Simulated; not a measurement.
**Lattice dynamics of MgSe (Fm-3m)**

Wanted: phonon frequencies of MgSe (Fm-3m) and what follows from them.

Main program and level: unnamed code; DFT PBE, scalar-relativistic, plane waves, PAW.

The database entry behind the starting cell differs from later determinations by our own check (0.1 to 0.3 % short, probably kX units), so it need not match the best structure at ambient conditions.

## Step 1: The structure

It takes space group Fm-3m (No. 225, cubic). Conventional cell: a = 5.451 Å, b = 5.451 Å, c = 5.451 Å, α = 90.00°, β = 90.00°, γ = 90.00°. Mg has 6 Se at 2.73 Å nearest. Nearest to Se lie 6 Mg at 2.73 Å. Farther neighbours and most contacts between anions are not listed.

Coordinates:

```cif
data_structure
_symmetry_space_group_name_H-M 'Fm-3m'
_symmetry_Int_Tables_number 225
_cell_length_a 5.4510
_cell_length_b 5.4510
_cell_length_c 5.4510
_cell_angle_alpha 90.000
_cell_angle_beta 90.000
_cell_angle_gamma 90.000
_cell_volume 161.97
loop_
_atom_site_label
_atom_site_type_symbol
_atom_site_symmetry_multiplicity
_atom_site_Wyckoff_symbol
_atom_site_fract_x
_atom_site_fract_y
_atom_site_fract_z
_atom_site_occupancy
Mg1 Mg 4 a 0.00000 0.00000 0.00000 1
Se1 Se 4 b 0.50000 0.00000 0.00000 1
```

## Step 2: Bringing the structure to rest

The cell and atoms are relaxed, since residual forces and stress would shift the frequencies.

input.yaml reads:

```yaml
crystal:
  lattice:
    - [0.0, 2.7255, 2.7255]
    - [2.7255, 0.0, 2.7255]
    - [2.7255, 2.7255, 0.0]
  atoms:
    - { symbol: Mg, position: [0.0, 0.0, 0.0] }
    - { symbol: Se, position: [0.5, 0.5, 0.5] }
kpoints:
  mp_grid: { grid: [8, 8, 8] }
hamiltonian:
  xc: pbe
scf:
  occupations: { method: gaussian, width: 0.02 }
output:
  forces: true
  stress: true
  eigenvalues: true
  write_density: true
  write_potential: true
  elf: true
  volumetric_format: npy
relax:
  adjacent_minimum: "off"
  f_tol: 0.005
  max_steps: 80
  cell: { stress_tol: 0.05 }
```

Started as:

```bash
dft run input.yaml --threads 4 --pin off --max-ram 7168MiB --backend cpu --events-out ev --progress --plain --runs-dir out
```

Numbers of over 12 decimals in the logs are rounded to 6 here.

Output:

```text
Engine: dft, aarch64-unknown-linux-gnu
Pseudopotentials: kind: paw
Pseudopotential: Mg, paw, valence charge 10, recommended cutoff 420 eV (normal), Mg.paw
Pseudopotential: Se, paw, valence charge 16, recommended cutoff 420 eV (normal), Se.paw
Functional definition: PBE
  parameter kappa = 0.804
  parameter beta = 0.066725
  exchange = pbe_x(kappa = kappa, mu = beta*pi^2/3)
  correlation = pbe_c(beta = beta)
Crystal: 2 atoms, lattice volume = 40.492 Å³
Basis set: ecut = 420 eV, 749 PW (Γ), exchange–correlation on 54×54×54 points (8 copies of the dense FFT grid, shifted against one another)
Bands: 17, of which v1, the nominal top of the filled ones, is band 13 counted from 1 (12 counted from 0)
Symmetry: 48 space group operations
Space group: Fm-3m (ITA 225), of the structure as read, at distance tolerance 3.4e-5 Å
k-points: 29 of 512
Non-local potential: Mg, projectors of the file, l = 0: 3, l = 1: 2, l = 2: 1
Non-local potential: Se, projectors of the file, l = 0: 2, l = 1: 2, l = 2: 3, l = 3: 1
PAW form: soft (Blöchl's): semilocal exchange-correlation on the pseudo side does not see the compensation charge
PAW one-centre angular grid: Mg, 110 points (default); XC on 64 Gauss nodes
PAW one-centre angular grid: Se, 590 points (default); XC on 64 Gauss nodes
Initial density: superposition of atomic densities (neutral atoms: chi_scale 0, normalization atom), corrected by the library's trained network
Initial wavefunctions: pseudopotential atomic-orbital guess
Functional: x = pbe(κ = 0.804, μ = 0.219515), c = pbe(β = 0.066725)
SCF iter   1: F=—  HF=-7395.355450 eV  |F-HF|=—  |Δ(HF+E_count)|=         —  Δρ=7.06e-4  dr2=2.20e-4  ethr=1.77e-3  ⟨swp⟩=6.0  Hψ=2386  notcnv=0
preconditioner: auto → none  [insulator: Δε(μ)=1.806 eV  Ē_g=11.274 eV  σ=0.020 eV  W_gap=1.00  n_scr=14 (ndim 8)  ℏωp=16.5 eV  f_vac=0.000  D(μ)=0.00/eV (n_scr^D=0)  ε∞_Penn≈3.1]
SCF iter   2: F=—  HF=-7395.355394 eV  |F-HF|=—  |Δ(HF+E_count)|=   5.64e-5  Δρ=5.42e-4  dr2=1.84e-4  ethr=8.44e-7  ⟨swp⟩=2.8  Hψ=1121  notcnv=0
SCF iter   3: F=—  HF=-7395.355376 eV  |F-HF|=—  |Δ(HF+E_count)|=   1.79e-5  Δρ=2.58e-4  dr2=3.04e-5  ethr=7.10e-7  ⟨swp⟩=2.0  Hψ=716  notcnv=0
SCF iter   4: F=—  HF=-7395.355377 eV  |F-HF|=—  |Δ(HF+E_count)|=   1.64e-6  Δρ=1.03e-4  dr2=4.94e-6  ethr=1.17e-7  ⟨swp⟩=2.0  Hψ=819  notcnv=0
SCF iter   5: F=—  HF=-7395.355376 eV  |F-HF|=—  |Δ(HF+E_count)|=   1.37e-6  Δρ=3.33e-5  dr2=5.97e-7  ethr=1.90e-8  ⟨swp⟩=2.0  Hψ=575  notcnv=0
SCF iter   6: F=-7395.355376 eV  HF=-7395.355376 eV  |F-HF|=4.49e-8  |Δ(HF+E_count)|=   2.25e-7  Δρ=8.77e-6  dr2=4.93e-8  ethr=3.85e-10  ⟨swp⟩=5.8  Hψ=2801  notcnv=0
SCF 1 converged in 6 iterations: F = -7395.355376 eV  dr2 = 4.93e-8
  greatest PAW one-centre occupation: 1.000 electrons in one spin orbital (limit 2), on the Mg atom at site 0 (counted from 0), in its partial waves of l = 0
relax step   1: F+E_penalty+E_count = -7395.35537573 eV  Δ(F+E_penalty+E_count) = +0.000e0 eV  max|allowed force component| = 4.602e-30 eV/Å  Δτ_max = 0.0000 Å  P = +2.030 GPa  Ω = 40.492 Å³  (6 SCF iters, dr2 threshold 1.00e-7 eV, accepted)
Crystal: 2 atoms, lattice volume = 42.063 Å³
Basis set: ecut = 420 eV, 869 PW (Γ), exchange–correlation on 54×54×54 points (8 copies of the dense FFT grid, shifted against one another)
Initial density: handed on by an earlier stage of this run
Initial wavefunctions: those handed on with the density
iter 1 solved again at ethr=3.67e-6 eV; its pass at ethr=3.10e-3 eV (dr2=9.53e-4 eV) is discarded
SCF iter   1: F=—  HF=-7395.363370 eV  |F-HF|=—  |Δ(HF+E_count)|=         —  Δρ=1.28e-3  dr2=9.45e-4  ethr=3.67e-6  ⟨swp⟩=1.9  Hψ=3130  notcnv=0
preconditioner: auto → none  [insulator: Δε(μ)=1.791 eV  Ē_g=11.074 eV  σ=0.020 eV  W_gap=1.00  n_scr=14 (ndim 8)  ℏωp=16.2 eV  f_vac=0.000  D(μ)=0.00/eV (n_scr^D=0)  ε∞_Penn≈3.1]
SCF iter   2: F=—  HF=-7395.362929 eV  |F-HF|=—  |Δ(HF+E_count)|=   4.41e-4  Δρ=5.84e-4  dr2=1.32e-4  ethr=3.64e-6  ⟨swp⟩=2.0  Hψ=810  notcnv=0
SCF iter   3: F=—  HF=-7395.362924 eV  |F-HF|=—  |Δ(HF+E_count)|=   4.77e-6  Δρ=2.06e-4  dr2=1.21e-5  ethr=5.07e-7  ⟨swp⟩=2.9  Hψ=767  notcnv=0
SCF iter   4: F=—  HF=-7395.362926 eV  |F-HF|=—  |Δ(HF+E_count)|=   1.66e-6  Δρ=3.88e-5  dr2=7.08e-7  ethr=4.66e-8  ⟨swp⟩=2.0  Hψ=841  notcnv=0
SCF iter   5: F=-7395.362926 eV  HF=-7395.362926 eV  |F-HF|=2.18e-8  |Δ(HF+E_count)|=   1.39e-7  Δρ=1.03e-5  dr2=2.52e-8  ethr=7.69e-10  ⟨swp⟩=9.5  Hψ=4142  notcnv=0
SCF 2 converged in 5 iterations: F = -7395.362926 eV  dr2 = 2.52e-8
relax step   2: F+E_penalty+E_count = -7395.36292599 eV  Δ(F+E_penalty+E_count) = -7.550e-3 eV  max|allowed force component| = 3.287e-30 eV/Å  Δτ_max = 0.0000 Å  P = -0.399 GPa  Ω = 42.063 Å³  energy of the carried Pulay correction = -6.818e-5 eV  (5 SCF iters, dr2 threshold 2.00e-7 eV, accepted)
Crystal: 2 atoms, lattice volume = 41.797 Å³
iter 1 solved again at ethr=9.43e-8 eV; its pass at ethr=3.10e-3 eV (dr2=2.45e-5 eV) is discarded
SCF iter   1: F=—  HF=-7395.363287 eV  |F-HF|=—  |Δ(HF+E_count)|=         —  Δρ=2.10e-4  dr2=2.60e-5  ethr=9.43e-8  ⟨swp⟩=2.0  Hψ=2936  notcnv=0
preconditioner: auto → none  [insulator: Δε(μ)=1.766 eV  Ē_g=11.093 eV  σ=0.020 eV  W_gap=1.00  n_scr=14 (ndim 8)  ℏωp=16.2 eV  f_vac=0.000  D(μ)=0.00/eV (n_scr^D=0)  ε∞_Penn≈3.1]
SCF iter   2: F=—  HF=-7395.363287 eV  |F-HF|=—  |Δ(HF+E_count)|=   1.08e-7  Δρ=9.54e-5  dr2=3.48e-6  ethr=9.43e-8  ⟨swp⟩=2.0  Hψ=696  notcnv=0
SCF iter   3: F=—  HF=-7395.363287 eV  |F-HF|=—  |Δ(HF+E_count)|=   6.48e-7  Δρ=3.32e-5  dr2=3.07e-7  ethr=1.34e-8  ⟨swp⟩=2.5  Hψ=729  notcnv=0
SCF iter   4: F=-7395.363287 eV  HF=-7395.363287 eV  |F-HF|=8.92e-9  |Δ(HF+E_count)|=   1.87e-8  Δρ=6.02e-6  dr2=1.81e-8  ethr=7.69e-10  ⟨swp⟩=9.1  Hψ=3637  notcnv=0
SCF 3 converged in 4 iterations: F = -7395.363287 eV  dr2 = 1.81e-8
relax step   3: F+E_penalty+E_count = -7395.36328669 eV  Δ(F+E_penalty+E_count) = -3.607e-4 eV  max|allowed force component| = 2.630e-31 eV/Å  Δτ_max = 0.0000 Å  P = -0.019 GPa  Ω = 41.797 Å³  energy of the carried Pulay correction = -5.680e-5 eV  (4 SCF iters, dr2 threshold 2.00e-7 eV, accepted)
Initial wavefunctions: pseudopotential atomic-orbital guess (no wavefunctions were taken with the density)
iter 1 solved again at ethr=5.29e-7 eV; its pass at ethr=3.10e-3 eV (dr2=1.38e-4 eV) is discarded
SCF iter   1: F=—  HF=-7395.362617 eV  |F-HF|=—  |Δ(HF+E_count)|=         —  Δρ=3.86e-4  dr2=1.42e-6  ethr=5.29e-7  ⟨swp⟩=2.9  Hψ=3527  notcnv=0
preconditioner: auto → none  [insulator: Δε(μ)=1.772 eV  Ē_g=11.096 eV  σ=0.020 eV  W_gap=1.00  n_scr=14 (ndim 8)  ℏωp=16.2 eV  f_vac=0.000  D(μ)=0.00/eV (n_scr^D=0)  ε∞_Penn≈3.1]
SCF iter   2: F=—  HF=-7395.363165 eV  |F-HF|=—  |Δ(HF+E_count)|=   5.47e-4  Δρ=1.93e-4  dr2=3.38e-7  ethr=5.46e-9  ⟨swp⟩=2.2  Hψ=654  notcnv=0
SCF iter   3: F=—  HF=-7395.363337 eV  |F-HF|=—  |Δ(HF+E_count)|=   1.72e-4  Δρ=2.09e-5  dr2=3.43e-8  ethr=1.30e-9  ⟨swp⟩=2.0  Hψ=609  notcnv=0
SCF iter   4: F=—  HF=-7395.363339 eV  |F-HF|=—  |Δ(HF+E_count)|=   1.79e-6  Δρ=1.98e-6  dr2=1.80e-10  ethr=1.32e-10  ⟨swp⟩=2.0  Hψ=836  notcnv=0
SCF iter   5: F=—  HF=-7395.363339 eV  |F-HF|=—  |Δ(HF+E_count)|=   1.58e-8  Δρ=3.80e-7  dr2=3.49e-11  ethr=1.00e-12  ⟨swp⟩=6.0  Hψ=2189  notcnv=0
SCF iter   6: F=-7395.363339 eV  HF=-7395.363339 eV  |F-HF|=0.00e0  |Δ(HF+E_count)|=  7.00e-11  Δρ=7.39e-8  dr2=3.39e-12  ethr=1.00e-12  ⟨swp⟩=5.7  Hψ=1888  notcnv=0
SCF 4 converged in 6 iterations: F = -7395.363339 eV  dr2 = 3.39e-12
relax step   4: F+E_penalty+E_count = -7395.36333881 eV  Δ(F+E_penalty+E_count) = -5.212e-5 eV  max|allowed force component| = 3.369e-31 eV/Å  Δτ_max = 0.0000 Å  P = -0.021 GPa  Ω = 41.797 Å³  stress off target by 2.06e-2 GPa  SCF on the basis re-selected at this cell (its energy is not comparable with the rows above)  (6 SCF iters)
basis re-selected at this cell: Δ(F+E_penalty+E_count) = -5.212e-5 eV, ΔP = -0.001 GPa vs the last step (what re-selecting the basis moved, of the pressure what is left beyond the Pulay correction that the steps carried, after the strain that the cell walked since its last selection, with what the two solves' SCF thresholds leave and, on support functions, any second-order correction that the steps lacked; it is no m [...]
SCF converged after 6 iterations
Free energy (F): -7395.363339 eV
Harris-Foulkes:  -7395.363339 eV  (|F-HF|=0.00e0)
Internal energy: -7395.363339 eV  (E = F + TS)
E sigma→0 (E₀):  -7395.363339 eV
Fermi energy:    8.246391 eV
--- Per-component energies (eV) ---
  E_band       = -710.474910
  E_kinetic    = 196.312900
  E_local      = -3867.392725  (includes V_loc(G=0)·N_el)
  E_nonlocal   = -501.425768
  E_hartree    = 1704.183246
  E_xc         = -134.475760
  E_vxc        = -137.315186  (∫ρ·V_xc dr)
  E_paw        = -2203.628690  (= ΣΔE_a)
  E_vpaw       = 190.979877  (= ΣTr[D̂ρ^β])
  E_aug_tail   = -0.000581  (compensation charges beyond the density's cutoff)
  E_ewald      = -2588.935959
  E_smearing   = -0.000000  (= −TS)
  E_closure    = -0.000000  (closes the sum)
  Σ components = -7395.363339   (vs F -7395.363339, Δ=0.00e0)
--- Forces (eV/Å), atoms counted from 1 ---
  atom   1  Mg    -0.00000000     0.00000000     0.00000000
  atom   2  Se    -0.00000000    -0.00000000     0.00000000
  max |Σ_I F_I| component: 9.70e-31 eV/Å
--- Stress (GPa, compression-positive) ---
       -0.020597       0.000000      -0.000000
       -0.000000      -0.020597       0.000000
       -0.000000       0.000000      -0.020597
  P = ⅓ Tr σ = -0.0206 GPa (-0.206 kbar)
--- Band table (eV; the first three rows and the last of 29) ---
  k-point 0: bands = [... 9 lower, -5.4128, 7.3608, 7.3608, 7.3608, 9.7598, 14.7937, 14.7937, 14.7937]
  k-point 1: bands = [... 9 lower, -5.2869, 6.1659, 7.2665, 7.2665, 10.7352, 14.4558, 15.0012, 15.0012]
  k-point 2: bands = [... 9 lower, -4.9510, 4.4343, 7.0615, 7.0615, 11.3836, 14.4041, 14.4041, 14.9714]
  k-point 28: bands = [... 9 lower, -4.0359, 4.1895, 4.1895, 4.9066, 11.7928, 14.2465, 14.8891, 14.8891]
--- Relaxed structure (3 steps of the walk, 3 accepted, 1 SCFs on fresh bases) ---
  F+E_penalty+E_count = -7395.36333881 eV   max|allowed force component| = 3.369e-31 eV/Å   (the final SCF, on the basis selected at the relaxed cell)
  cell:  # Å, volume = 41.7971 Å³
    - [0, 2.754474, 2.754474]
    - [2.754474, 0, 2.754474]
    - [2.754474, 2.754474, 0]
  atoms:
    - { symbol: Mg, position: [0, 0, 0] }
    - { symbol: Se, position: [0.5, 0.5, 0.5] }
```

Wall time 2 s (4 threads of Arm Neoverse V2, shared host); peak memory 0.32 GiB.

Step by step:

| step | energy less that of the first step (eV) | largest force component (eV/Å) | pressure (GPa) | volume (Å³) |
| --- | --- | --- | --- | --- |
| 1 | 0.0000 | 0.0000 | 2.03 | 40.49 |
| 2 | -0.0075 | 0.0000 | -0.40 | 42.06 |
| 3 | -0.0079 | 0.0000 | -0.02 | 41.80 |
| 4* | -0.0080 | 0.0000 | -0.02 | 41.80 |

Relaxation steps marked * repeat the geometry before them on a plane-wave basis chosen anew for their cell, so energy and pressure can jump there.

The run keeps the 48 symmetry operations that it works with, so distortions that break them were not tested.

| conventional cell, symmetrised | before | after | change |
| --- | --- | --- | --- |
| a (Å) | 5.451 | 5.509 | +1.1 % |
| b (Å) | 5.451 | 5.509 | +1.1 % |
| c (Å) | 5.451 | 5.509 | +1.1 % |
| volume (Å³/atom) | 20.25 | 20.90 | +3.2 % |

Final coordinates:

```cif
data_structure
_symmetry_space_group_name_H-M 'P 1'
_symmetry_Int_Tables_number 1
_cell_length_a 3.8954
_cell_length_b 3.8954
_cell_length_c 3.8954
_cell_angle_alpha 60.000
_cell_angle_beta 60.000
_cell_angle_gamma 60.000
_cell_volume 41.80
loop_
_atom_site_label
_atom_site_type_symbol
_atom_site_fract_x
_atom_site_fract_y
_atom_site_fract_z
_atom_site_occupancy
Mg1 Mg 0.00000 0.00000 0.00000 1
Se2 Se 0.50000 0.50000 0.50000 1
```

Numbers from this step:

```yaml
pressure: -0.02060 GPa
gap_on_the_k_mesh: 1.771 eV
volume_per_atom: 20.90 Å³
direct_gap_on_mesh: 2.399 eV
```

ELF in the ac plane of the conventional cell at fractional y = 0.000, with atoms of Mg and Se within 0.2 Å of it. It is the smooth field of the valence electrons, not physical close to the nuclei.

Ten even steps from '0' (0.07) to '9' (0.81), each cell a mean:
```
330499735997123
200389989995102
111148999962011
774114788620257
997411111102699
899730021016999
379940333118995
169940323218983
689830233017997
999620000014899
996212344311489
442126899741134
000269999974100
320499867997103
230499613897123
```
Columns run along a (5.5 Å), rows up along c (5.5 Å), edges of the conventional cell, whose origin can differ from the input's. Atoms in or near the plane, at fractional coordinates: Mg at (0.00, 0.00), Mg at (0.50, 0.50), Se at (0.50, 0.00), Se at (0.00, 0.50).

Electrostatic potential energy in the ac plane of the conventional cell at fractional y = 0.000, with atoms of Mg and Se within 0.2 Å of it. With pseudopotentials it is smooth inside the atoms' cores, unlike the true potential.

Values in eV, 15 rows by 15 columns, each cell a mean:
```
-59 -33  -3   6   6  -7  -6   1  -2 -10   1   7   3 -16 -53
-21  -8   3   8   8   0 -10  -9 -10  -5   6   9   6  -2 -16
  2   4   7  10  10   8   3  -1   0   6  10  10   9   6   3
  7   8  10  11  11  10   8   7   7   9  10  11  10   9   7
  0   4   9  10  10   8   4   2   3   6   9  10  10   6   1
-10  -9   2   9   8   3  -7 -19 -14  -1   6   9   6  -5 -10
  0  -7  -6   6   6  -3 -34 -58 -50 -14   3   7   0 -10  -2
  2  -5  -8   5   5  -6 -44 -63 -58 -19   2   7  -1  -9   1
 -4  -9  -3   7   7   0 -21 -44 -34  -7   4   8   3 -10  -6
 -9  -4   6  10   9   5   0  -6  -3   3   8  10   8   0  -7
  5   7  10  11  10   9   7   5   6   8  10  11  10   8   6
  6   7   9  10  11  10   7   5   6   9  10  11  10   8   6
 -4   1   6   9  10   6  -3  -8  -6   2   9  10   7   3  -3
-41 -18   1   7   7  -4  -9  -5  -7  -9   4   8   4  -8 -33
-63 -41  -4   6   5  -9  -4   2   0 -10   0   7   2 -21 -59
```
Columns run along a (5.5 Å; values clipped at the 3rd and 97th percentile), rows up along c (5.5 Å), edges of the conventional cell, whose origin can differ from the input's. Atoms in or near the plane, at fractional coordinates: Mg at (0.00, 0.00), Mg at (0.50, 0.50), Se at (0.50, 0.00), Se at (0.00, 0.50).

Valence density in the ac plane of the conventional cell at fractional y = 0.000, with atoms of Mg and Se within 0.2 Å of it. It is the smooth field of the valence electrons, not physical close to the nuclei.

Ten steps, logarithmic in the rise over the least value, from '_' (0 e/Å³) to '@' (32 e/Å³), each cell a mean:
```
%%++____..::**@@##==..____--##
--..______..--++==::..______--
____________..::....__________
______________________________
::..______________________....
==--..______..--::______..::==
%%**::..____++%%##::____..==##
@@##--..__..**@@%%--____::++@@
##==::..____==**++..____..--**
--::..________..__________..::
....________________________..
____________......____________
..________..::--::..__________
**--____..::==##**--..____..++
@@**..__..--##@@%%==::____--%%
```
Columns run along a (5.5 Å), rows up along c (5.5 Å), edges of the conventional cell, whose origin can differ from the input's. Atoms in or near the plane, at fractional coordinates: Mg at (0.00, 0.00), Mg at (0.50, 0.50), Se at (0.50, 0.00), Se at (0.00, 0.50).

In this step the volume went from 20.25 to 20.90 Å³/atom.

## Step 3: Relaxing to small forces for the phonons, k-mesh 8×8×8

Phonons need a cell at rest on their own settings, so the relaxation is repeated with tight tolerances on forces and stress on the k mesh and occupations of the first response run.

input.yaml reads:

```yaml
crystal:
  lattice:
    - [0.0, 2.7544736753, 2.7544736753]
    - [2.7544736753, 0.0, 2.7544736753]
    - [2.7544736753, 2.7544736753, 0.0]
  atoms:
    - { symbol: Mg, position: [0.0, 0.0, 0.0] }
    - { symbol: Se, position: [0.5, 0.5, 0.5] }
kpoints:
  mp_grid: { grid: [8, 8, 8] }
hamiltonian:
  xc: pbe
scf:
  occupations: { method: fixed }
output:
  forces: true
  stress: true
  eigenvalues: true
relax:
  adjacent_minimum: "off"
  f_tol: 0.001
  max_steps: 60
  cell: { stress_tol: 0.01 }
```

Output:

```text
[...]
Crystal: 2 atoms, lattice volume = 41.797 Å³
Basis set: ecut = 420 eV, 869 PW (Γ), exchange–correlation on 54×54×54 points (8 copies of the dense FFT grid, shifted against one another)
Bands: 17, of which v1, the nominal top of the filled ones, is band 13 counted from 1 (12 counted from 0)
Symmetry: 48 space group operations
[...]
k-points: 29 of 512
[...]
k-point 28: bands = [... 9 lower, -4.0314, 4.1931, 4.1931, 4.9109, 11.8000, 14.2536, 14.8953, 14.8953]
--- Relaxed structure (2 steps of the walk, 2 accepted, 1 SCFs on fresh bases) ---
[...]
cell:  # Å, volume = 41.7787 Å³
    - [0, 2.754071, 2.754071]
    - [2.754071, 0, 2.754071]
    - [2.754071, 2.754071, 0]
  atoms:
    - { symbol: Mg, position: [0, 0, 0] }
    - { symbol: Se, position: [0.5, 0.5, 0.5] }
[key lines of the parts left out:]
SCF converged after 5 iterations
Free energy (F): -7395.363340 eV
Fermi energy:    7.366257 eV
P = ⅓ Tr σ = 0.0060 GPa (0.060 kbar)
```

It took 1.3 s on 4 threads; peak memory 0.31 GiB.

Little changed from the start: no atom moved by 0.005 Å and no cell edge by 0.1 %.

This step gave:

```
pressure           : 0.005953 GPa
gap on the k-mesh  : 1.772 eV
volume per atom    : 20.89 Å³
direct gap on mesh : 2.402 eV
```

The forces vanish by symmetry and the pressure is 0.006 GPa, within the tolerances set. The cell now holds 20.89 Å³/atom.

## Step 4: A first phonon run

The phonons are first tried on the mesh that the gap suggested.

input.yaml, the sections that differ from step 3:

```yaml
crystal:
  lattice:
    - [0.0, 2.754070968, 2.754070968]
    - [2.754070968, 0.0, 2.754070968]
    - [2.754070968, 2.754070968, 0.0]
  atoms:
    - { symbol: Mg, position: [0.0, 0.0, 0.0] }
    - { symbol: Se, position: [0.5, 0.5, 0.5] }
output:
  eigenvalues: true
phonons:
  method: dfpt
  dielectric: true
  rigid_motions: translations
# kpoints, hamiltonian, scf: as in step 3
# relax: removed
```

Output:

```text
[...]
Crystal: 2 atoms, lattice volume = 41.779 Å³
Basis set: ecut = 420 eV, 869 PW (Γ), exchange–correlation on 54×54×54 points (8 copies of the dense FFT grid, shifted against one another)
Bands: 17, of which v1, the nominal top of the filled ones, is band 13 counted from 1 (12 counted from 0)
Symmetry: 48 space group operations
k-points: 59 of 512 (irreducible under 8 space group operations, time reversal used)
[...]
optical modes at Γ + LO–TO along q̂ = [1.0000, 0.0000, 0.0000]:
      ω (cm⁻¹)  modes    IR ((D/Å)²/amu)
[...]
optical modes at Γ + LO–TO along q̂ = [0.0000, 1.0000, 0.0000]:
      ω (cm⁻¹)  modes    IR ((D/Å)²/amu)
        172.32      2            15.3007
        297.85      1             7.6503
  optical modes at Γ + LO–TO along q̂ = [0.0000, 0.0000, 1.0000]:
      ω (cm⁻¹)  modes    IR ((D/Å)²/amu)
        172.32      2            15.3007
        297.85      1             7.6503
[key lines of the parts left out:]
SCF converged after 7 iterations
Free energy (F): -7395.363340 eV
Fermi energy:    7.366252 eV
```

The job ended after 13 s (4 threads; peak memory 0.51 GiB).

This step gave:

```
sum-rule residual before enforcement                    : 2.74e-4 eV/Å²
miss of the charge sum rule                             : 2.21e-4 e
estimated error of the dielectric tensor                : 0.01821
estimated error of the Born charges                     : 0.01676 e
point group                                             : m-3m
highest optical mode at the zone centre (no LO-TO term) : 172.3 cm⁻¹
lowest optical zone-centre mode                         : 172.3 cm⁻¹
mean high-frequency dielectric constant                 : 6.617
largest Born charge (third of the trace)                : 2.482 e
mean static dielectric constant                         : 19.77
top of the zone-centre spectrum with the field          : 297.9 cm⁻¹
```

The highest optical mode at Γ without the field comes at 172.3 cm⁻¹, but the log warns of the mesh: “the force constants stand on the 8×8×8 k-mesh, whose period is 12.65 times the interband length at k = (0.0000, 0.0000, 0.0000), direct gap 2.402 eV, under 14: take them and everything formed from them as unconverged”.

[end of part 1 of 3]

[Logs are printed without paths, hosts, clocks, repeated set-up lines and the standing remarks that a program may print on its own settings, such as how far it seeks lower states.]

[Hosts, paths, dates, database ids (printed as entryN), source tags and the programs' standing remarks are cut or masked in the printed files.]
